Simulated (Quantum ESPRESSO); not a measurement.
**FeI2: magnetism against biaxial strain**

Wanted: the trend of the moments of FeI2 with biaxial strain.

Method: PBE; plane waves with GBRV 1.5 PBE potentials, no spin-orbit coupling, in Quantum ESPRESSO 7.5.

The database entry behind the starting cell has ideal inner coordinates that were not refined, so it need not match the best structure at ambient conditions.

## 1. The starting structure

The structure is trigonal, space group P-3m1 (No. 164). Conventional cell: a = 4.040 Å, b = 4.040 Å, c = 6.750 Å, α = 90.00°, β = 90.00°, γ = 120.00°. Nearest to Fe lie 6 I at 2.88 Å. I has 3 Fe at 2.88 Å nearest. Farther neighbours and most contacts between anions are not listed.

Coordinates:

```cif
data_structure
_symmetry_space_group_name_H-M 'P-3m1'
_symmetry_Int_Tables_number 164
_cell_length_a 4.0400
_cell_length_b 4.0400
_cell_length_c 6.7500
_cell_angle_alpha 90.000
_cell_angle_beta 90.000
_cell_angle_gamma 120.000
_cell_volume 95.41
loop_
_atom_site_label
_atom_site_type_symbol
_atom_site_symmetry_multiplicity
_atom_site_Wyckoff_symbol
_atom_site_fract_x
_atom_site_fract_y
_atom_site_fract_z
_atom_site_occupancy
Fe1 Fe 1 a 0.00000 0.00000 0.00000 1
I1 I 2 d 0.33333 0.66667 0.25000 1
```

The cell comes from the Crystallography Open Database.

The settings of this session are cheaper than careful work needs (see the inputs), so it shows what such settings give, not the properties of the crystal.

## 2. Biaxial 0.94, ferro +

Lengths in the Cartesian xy plane scale by the factor; z is kept. Atoms keep their fractional places. Seeded atoms are those given a starting moment.

File pw.in:

```
&CONTROL
  calculation = 'scf'
  prefix = 'pwscf'
  outdir = './tmp'
  pseudo_dir = './pseudo'
  disk_io = 'nowf'
  tprnfor = .true.
  tstress = .true.
/
&SYSTEM
  ibrav = 0
  celldm(1) = 8
  nat = 3
  ntyp = 2
  ecutwfc = 40
  ecutrho = 280
  nbnd = 24
  occupations = 'smearing'
  smearing = 'fd'
  degauss = 0.00999582
  nspin = 2
  starting_magnetization(1) = 0.25
  starting_magnetization(2) = 0
/
&ELECTRONS
  conv_thr = 6d-09
  electron_maxstep = 150
  mixing_beta = 0.3
/
ATOMIC_SPECIES
Fe     55.8450 fe_pbe_v1.5.uspp.F.UPF
I     126.9045 i_pbe_v1.uspp.F.UPF
CELL_PARAMETERS alat
   0.8970529913599    0.0000000000000    0.0000000000000
  -0.4485264956799    0.7768706790604    0.0000000000000
   0.0000000000000    0.0000000000000    1.5944564176530
ATOMIC_POSITIONS crystal
Fe      0.0000000000    0.0000000000    0.0000000000
I       0.3333333333    0.6666666667    0.2500000000
I       0.6666666667    0.3333333333    0.7500000000
K_POINTS automatic
4 4 2 0 0 0
```

Started as:

```
$ OMP_NUM_THREADS=1 mpirun -n 2 pw.x -nk 2 -in pw.in > pw.out
```

What it wrote:

```text
Program PWSCF v.7.5 starts

     Message from routine setup:
     using ibrav=0 with symmetry is DISCOURAGED, use correct ibrav instead

     K-points division:     npool     =       2
     Subspace diagonalization in iterative solution of the eigenvalue problem:

     bravais-lattice index     =            0
     lattice parameter (alat)  =       8.0000  a.u.
     unit-cell volume          =     568.9177 (a.u.)^3
     number of atoms/cell      =            3
     number of atomic types    =            2
     number of electrons       =        30.00
     number of Kohn-Sham states=           24
     kinetic-energy cutoff     =      40.0000  Ry
     charge density cutoff     =     280.0000  Ry
     scf convergence threshold =      6.0E-09
     mixing beta               =       0.3000
     number of iterations used =            8  plain     mixing
     Exchange-correlation= SLA  PW   PBE  PBE
                           (   1   4   3   4   0   0   0)

     celldm(1)=   8.000000  celldm(2)=   0.000000  celldm(3)=   0.000000
     celldm(4)=   0.000000  celldm(5)=   0.000000  celldm(6)=   0.000000

     crystal axes: (cart. coord. in units of alat)
               a(1) = (   0.897053   0.000000   0.000000 )
               a(2) = (  -0.448526   0.776871   0.000000 )
               a(3) = (   0.000000   0.000000   1.594456 )

     reciprocal axes: (cart. coord. in units 2 pi/alat)
               b(1) = (  1.114761  0.643608 -0.000000 )
               b(2) = (  0.000000  1.287216  0.000000 )
               b(3) = (  0.000000 -0.000000  0.627173 )

     PseudoPot. # 1 for Fe read from file:
     fe_pbe_v1.5.uspp.F.UPF
     Pseudo is Ultrasoft + core correction, Zval = 16.0

     PseudoPot. # 2 for I  read from file:
     i_pbe_v1.uspp.F.UPF
     Pseudo is Ultrasoft + core correction, Zval =  7.0

     atomic species   valence    mass     pseudopotential
     Fe               16.00    55.84500     Fe( 1.00)
     I                 7.00   126.90450     I ( 1.00)

     Starting magnetic structure
     atomic species   magnetization
     Fe              0.250
     I               0.000

     12 Sym. Ops., with inversion, found

   Cartesian axes

     site n.     atom                  positions (alat units)
         1        Fe     tau(   1) = (   0.0000000   0.0000000   0.0000000  )
         2        I      tau(   2) = (  -0.0000000   0.5179138   0.3986141  )
         3        I      tau(   3) = (   0.4485265   0.2589569   1.1958423  )

     number of k points=     8  Fermi-Dirac smearing, width (Ry)=  0.0100
                       cart. coord. in units 2pi/alat
        k(    1) = (   0.0000000   0.0000000   0.0000000), wk =   0.0312500
        k(    2) = (   0.0000000   0.0000000  -0.3135865), wk =   0.0312500
        k(    3) = (   0.0000000   0.3218039   0.0000000), wk =   0.1875000
        k(    4) = (   0.0000000   0.3218039  -0.3135865), wk =   0.1875000
        k(    5) = (   0.0000000  -0.6436078   0.0000000), wk =   0.0937500
        k(    6) = (   0.0000000  -0.6436078  -0.3135865), wk =   0.0937500
        k(    7) = (   0.2786903   0.4827058   0.0000000), wk =   0.1875000
        k(    8) = (   0.2786903   0.4827058  -0.3135865), wk =   0.1875000

     Dense  grid:    44953 G-vectors     FFT dimensions: (  40,  40,  72)

     Smooth grid:    19401 G-vectors     FFT dimensions: (  30,  30,  54)

     Check: negative core charge=   -0.000011
     Generating pointlists ...
     new r_m :   0.2696 (alat units)  2.1567 (a.u.) for type    1
     new r_m :   0.2696 (alat units)  2.1567 (a.u.) for type    2

     Initial potential from superposition of free atoms

     starting charge      28.9998, renormalised to      30.0000
     Starting wfcs are   21 randomized atomic wfcs +    3 random wfcs

     Self-consistent Calculation

     iteration #  1     ecut=    40.00 Ry     beta= 0.30
     Davidson diagonalization with overlap
     ethr =  1.00E-02,  avg # of iterations =  5.7

     total energy              =    -381.38817220 Ry
     estimated scf accuracy    <       0.85565438 Ry

     total magnetization       =     2.83 Bohr mag/cell
     absolute magnetization    =     2.86 Bohr mag/cell

     iteration #  2     ecut=    40.00 Ry     beta= 0.30
     Davidson diagonalization with overlap
     ethr =  2.85E-03,  avg # of iterations =  2.2

     total energy              =    -381.55754874 Ry
     estimated scf accuracy    <       1.17735817 Ry

     total magnetization       =     4.06 Bohr mag/cell
     absolute magnetization    =     4.10 Bohr mag/cell

     [... further iterations left out ...]

     iteration # 14     ecut=    40.00 Ry     beta= 0.30
     Davidson diagonalization with overlap
     ethr =  4.02E-10,  avg # of iterations =  2.0

     total energy              =    -381.66251902 Ry
     estimated scf accuracy    <          8.7E-09 Ry

     total magnetization       =     3.88 Bohr mag/cell
     absolute magnetization    =     3.92 Bohr mag/cell

     iteration # 15     ecut=    40.00 Ry     beta= 0.30
     Davidson diagonalization with overlap
     ethr =  2.91E-11,  avg # of iterations =  2.0

     Magnetic moment per site  (integrated on atomic sphere of radius R)
     atom   1 (R=0.270)  charge= 14.6524  magn=  3.3449
     atom   2 (R=0.270)  charge=  4.2490  magn=  0.1546
     atom   3 (R=0.270)  charge=  4.2490  magn=  0.1546

     End of self-consistent calculation

     [... lines left out ...]
     the Fermi energy is     7.4917 ev

!    total energy              =    -381.66251908 Ry
     estimated scf accuracy    <          2.6E-09 Ry
     smearing contrib. (-TS)   =      -0.01295226 Ry
     internal energy E=F+TS    =    -381.64956682 Ry

     The total energy is F=E-TS. E is the sum of the following terms:
     one-electron contribution =    -252.26283784 Ry
     hartree contribution      =     137.00353983 Ry
     xc contribution           =    -126.17536226 Ry
     ewald contribution        =    -140.21490655 Ry

     total magnetization       =     3.88 Bohr mag/cell
     absolute magnetization    =     3.92 Bohr mag/cell

     convergence has been achieved in  15 iterations

     Forces acting on atoms (cartesian axes, Ry/au):

     atom    1 type  1   force =     0.00000000    0.00000000    0.00000000
     atom    2 type  2   force =     0.00000000    0.00000000   -0.00581050
     atom    3 type  2   force =    -0.00000000    0.00000000    0.00581050

     Total force =     0.008217     Total SCF correction =     0.000028

     Computing stress (Cartesian axis) and pressure

          total   stress  (Ry/bohr**3)                   (kbar)     P=       39.35
   0.00034537  -0.00000000   0.00000000           50.81       -0.00        0.00
  -0.00000000   0.00034537   0.00000000           -0.00       50.81        0.00
  -0.00000000  -0.00000000   0.00011185           -0.00       -0.00       16.45

=------------------------------------------------------------------------------=
   JOB DONE.
=------------------------------------------------------------------------------=
```

Elapsed: 14 s, on 2 MPI ranks of Intel Xeon 6975P-C (Granite Rapids), shared host; peak memory 0.29 GiB; 27 s of CPU time.

Spin moment in the atom's sphere by atom:

| atom | spin moment in the atom's sphere (μB) |
| --- | --- |
| Fe1 | 3.34 |
| I2 | 0.15 |
| I3 | 0.15 |

Numbers from this step:

```yaml
smearing_term_ts: 0.1762 eV
pressure: 3.936 GPa
magnetization: 3.882 μB
absolute_magnetization: 3.916 μB
final_state: ferromagnetic
```

## 3. Biaxial 0.94, no spin polarisation

pw.in, as its differences from that of step 2:

```diff
@@ -16,3 +16,3 @@
   ecutrho = 280
-  nbnd = 24
+  nbnd = 22
   occupations = 'smearing'
@@ -20,5 +20,2 @@
   degauss = 0.00999582
-  nspin = 2
-  starting_magnetization(1) = 0.25
-  starting_magnetization(2) = 0
 /
```

What it wrote:

```text
     [... lines left out ...]
Program PWSCF v.7.5 starts
     [... lines left out ...]
     number of atoms/cell      =            3
     [... lines left out ...]
     number of electrons       =        30.00
     number of Kohn-Sham states=           22
     kinetic-energy cutoff     =      40.0000  Ry
     charge density cutoff     =     280.0000  Ry
     scf convergence threshold =      6.0E-09
     [... lines left out ...]
     12 Sym. Ops., with inversion, found
     [... lines left out ...]
     number of k points=     8  Fermi-Dirac smearing, width (Ry)=  0.0100
     [... lines left out ...]
     iteration # 15     ecut=    40.00 Ry     beta= 0.30
     [... lines left out ...]
     the Fermi energy is     7.6014 ev
!    total energy              =    -381.59760906 Ry
     estimated scf accuracy    <          4.0E-09 Ry
     smearing contrib. (-TS)   =      -0.01957390 Ry
     [... lines left out ...]
     convergence has been achieved in  15 iterations
     [... lines left out ...]
     Total force =     0.086825     Total SCF correction =     0.000015
     [... lines left out ...]
          total   stress  (Ry/bohr**3)                   (kbar)     P=      -33.51
     [... lines left out ...]
```

It took 9.3 s on 2 MPI ranks; peak memory 0.18 GiB.

Numbers from this step:

```yaml
smearing_term_ts: 0.2663 eV
pressure: -3.351 GPa
final_state: non-magnetic (no spin polarisation)
```

## 4. Biaxial 1.06, ferro +

pw.in, as its differences from that of step 3:

```diff
@@ -16,3 +16,3 @@
   ecutrho = 280
-  nbnd = 22
+  nbnd = 24
   occupations = 'smearing'
@@ -20,2 +20,5 @@
   degauss = 0.00999582
+  nspin = 2
+  starting_magnetization(1) = 0.25
+  starting_magnetization(2) = 0
 /
@@ -30,4 +33,4 @@
 CELL_PARAMETERS alat
-   0.8970529913599    0.0000000000000    0.0000000000000
-  -0.4485264956799    0.7768706790604    0.0000000000000
+   1.0115703945122    0.0000000000000    0.0000000000000
+  -0.5057851972561    0.8760456593670    0.0000000000000
    0.0000000000000    0.0000000000000    1.5944564176530
```

What it wrote:

```text
     [... lines left out ...]
Program PWSCF v.7.5 starts
     [... lines left out ...]
     number of atoms/cell      =            3
     [... lines left out ...]
     number of electrons       =        30.00
     number of Kohn-Sham states=           24
     kinetic-energy cutoff     =      40.0000  Ry
     charge density cutoff     =     280.0000  Ry
     scf convergence threshold =      6.0E-09
     [... lines left out ...]
     12 Sym. Ops., with inversion, found
     [... lines left out ...]
     number of k points=     8  Fermi-Dirac smearing, width (Ry)=  0.0100
     [... lines left out ...]
     iteration # 17     ecut=    40.00 Ry     beta= 0.30
     [... lines left out ...]
     Magnetic moment per site  (integrated on atomic sphere of radius R)
     atom   1 (R=0.292)  charge= 14.7032  magn=  3.5466
     atom   2 (R=0.292)  charge=  4.7970  magn=  0.1435
     atom   3 (R=0.292)  charge=  4.7970  magn=  0.1435
     [... lines left out ...]
     the Fermi energy is     4.5890 ev
!    total energy              =    -381.65796848 Ry
     estimated scf accuracy    <          2.0E-09 Ry
     smearing contrib. (-TS)   =      -0.01442337 Ry
     [... lines left out ...]
     total magnetization       =     4.00 Bohr mag/cell
     absolute magnetization    =     4.01 Bohr mag/cell
     convergence has been achieved in  17 iterations
     [... lines left out ...]
     Total force =     0.045712     Total SCF correction =     0.000017
     [... lines left out ...]
          total   stress  (Ry/bohr**3)                   (kbar)     P=      -37.42
     [... lines left out ...]
```

Wall time 21 s (2 MPI ranks); peak memory 0.37 GiB; 41 s of CPU time.

Numbers from this step:

```yaml
smearing_term_ts: 0.1962 eV
pressure: -3.742 GPa
magnetization: 3.996 μB
absolute_magnetization: 4.011 μB
final_state: ferromagnetic
largest_moment: 3.547 μB
```

## 5. The series

The runs not shown differ from these in the moved quantity alone.

States, by row:

| biaxial | ferro + | no spin polarisation |
| --- | --- | --- |
| 0.94 | ferromagnetic | non-magnetic |
| 0.96 | ferromagnetic | non-magnetic |
| 0.98 | ferromagnetic | non-magnetic |
| 1 | ferromagnetic | non-magnetic |
| 1.02 | ferromagnetic | non-magnetic |
| 1.04 | ferromagnetic | non-magnetic |
| 1.06 | ferromagnetic | non-magnetic |

Table of largest site moment, ferro + by biaxial:

| biaxial (factor) | largest site moment, ferro + (μB) |
| --- | --- |
| 0.9400 | 3.34 |
| 0.9600 | 3.40 |
| 0.9800 | 3.45 |
| 1.0000 | 3.48 |
| 1.0200 | 3.50 |
| 1.0400 | 3.53 |
| 1.0600 | 3.55 |

The energy less that of the parallel start, no spin polarisation by biaxial:

| biaxial (factor) | energy less that of the parallel start, no spin polarisation (meV a seeded atom) |
| --- | --- |
| 0.9400 | 883 |
| 0.9600 | 1018 |
| 0.9800 | 1147 |
| 1.0000 | 1270 |
| 1.0200 | 1384 |
| 1.0400 | 1490 |
| 1.0600 | 1588 |

The energy over the lowest by biaxial; values in meV an atom:

| biaxial (factor) | ferro + | no spin polarisation |
| --- | --- | --- |
| 0.9400 | 43.5 | 338 |
| 0.9600 | 13.9 | 353 |
| 0.9800 | 0.0718 | 382 |
| 1.0000 | 0 | 423 |
| 1.0200 | 11.8 | 473 |
| 1.0400 | 33.8 | 530 |
| 1.0600 | 64.2 | 593 |

## 6. Results

```
moment, parallel start       : 3.34 to 3.55 μB
states met from these starts : ferromagnetic
```

In words: The moment of the parallel start goes from 3.34 μB at 0.94 to 3.55 μB at 1.06. The net moment of the cell goes from 3.88 to 4.00 μB. The radius of the spheres follows the nearest distance, so part of the change of the site moments is the spheres'. Only a parallel start was run beside the spinless one, so opposed or spiral orders, which may lie lower, are not probed. Energies are free energies at an electronic temperature of 1580 K, which lowers moments and differences where the moments are itinerant. The smearing term is large for its width, so states at the Fermi level are partly filled: at this level the cell is a metal or has a gap of a few widths at most.

[Logs and program files are shortened in this print: banners, set-up blocks, solver, clock and traceback lines can be left out without a mark of their own.]

[Logs are printed without paths, hosts, clocks, repeated set-up lines and the standing remarks that a program may print on its own settings, such as how far it seeks lower states.]

[Hosts, paths, dates, database ids (printed as entryN), source tags and the programs' standing remarks are cut or masked in the printed files.]

[Where a cell is said to come from a database of computed structures, the database is the Materials Project.]
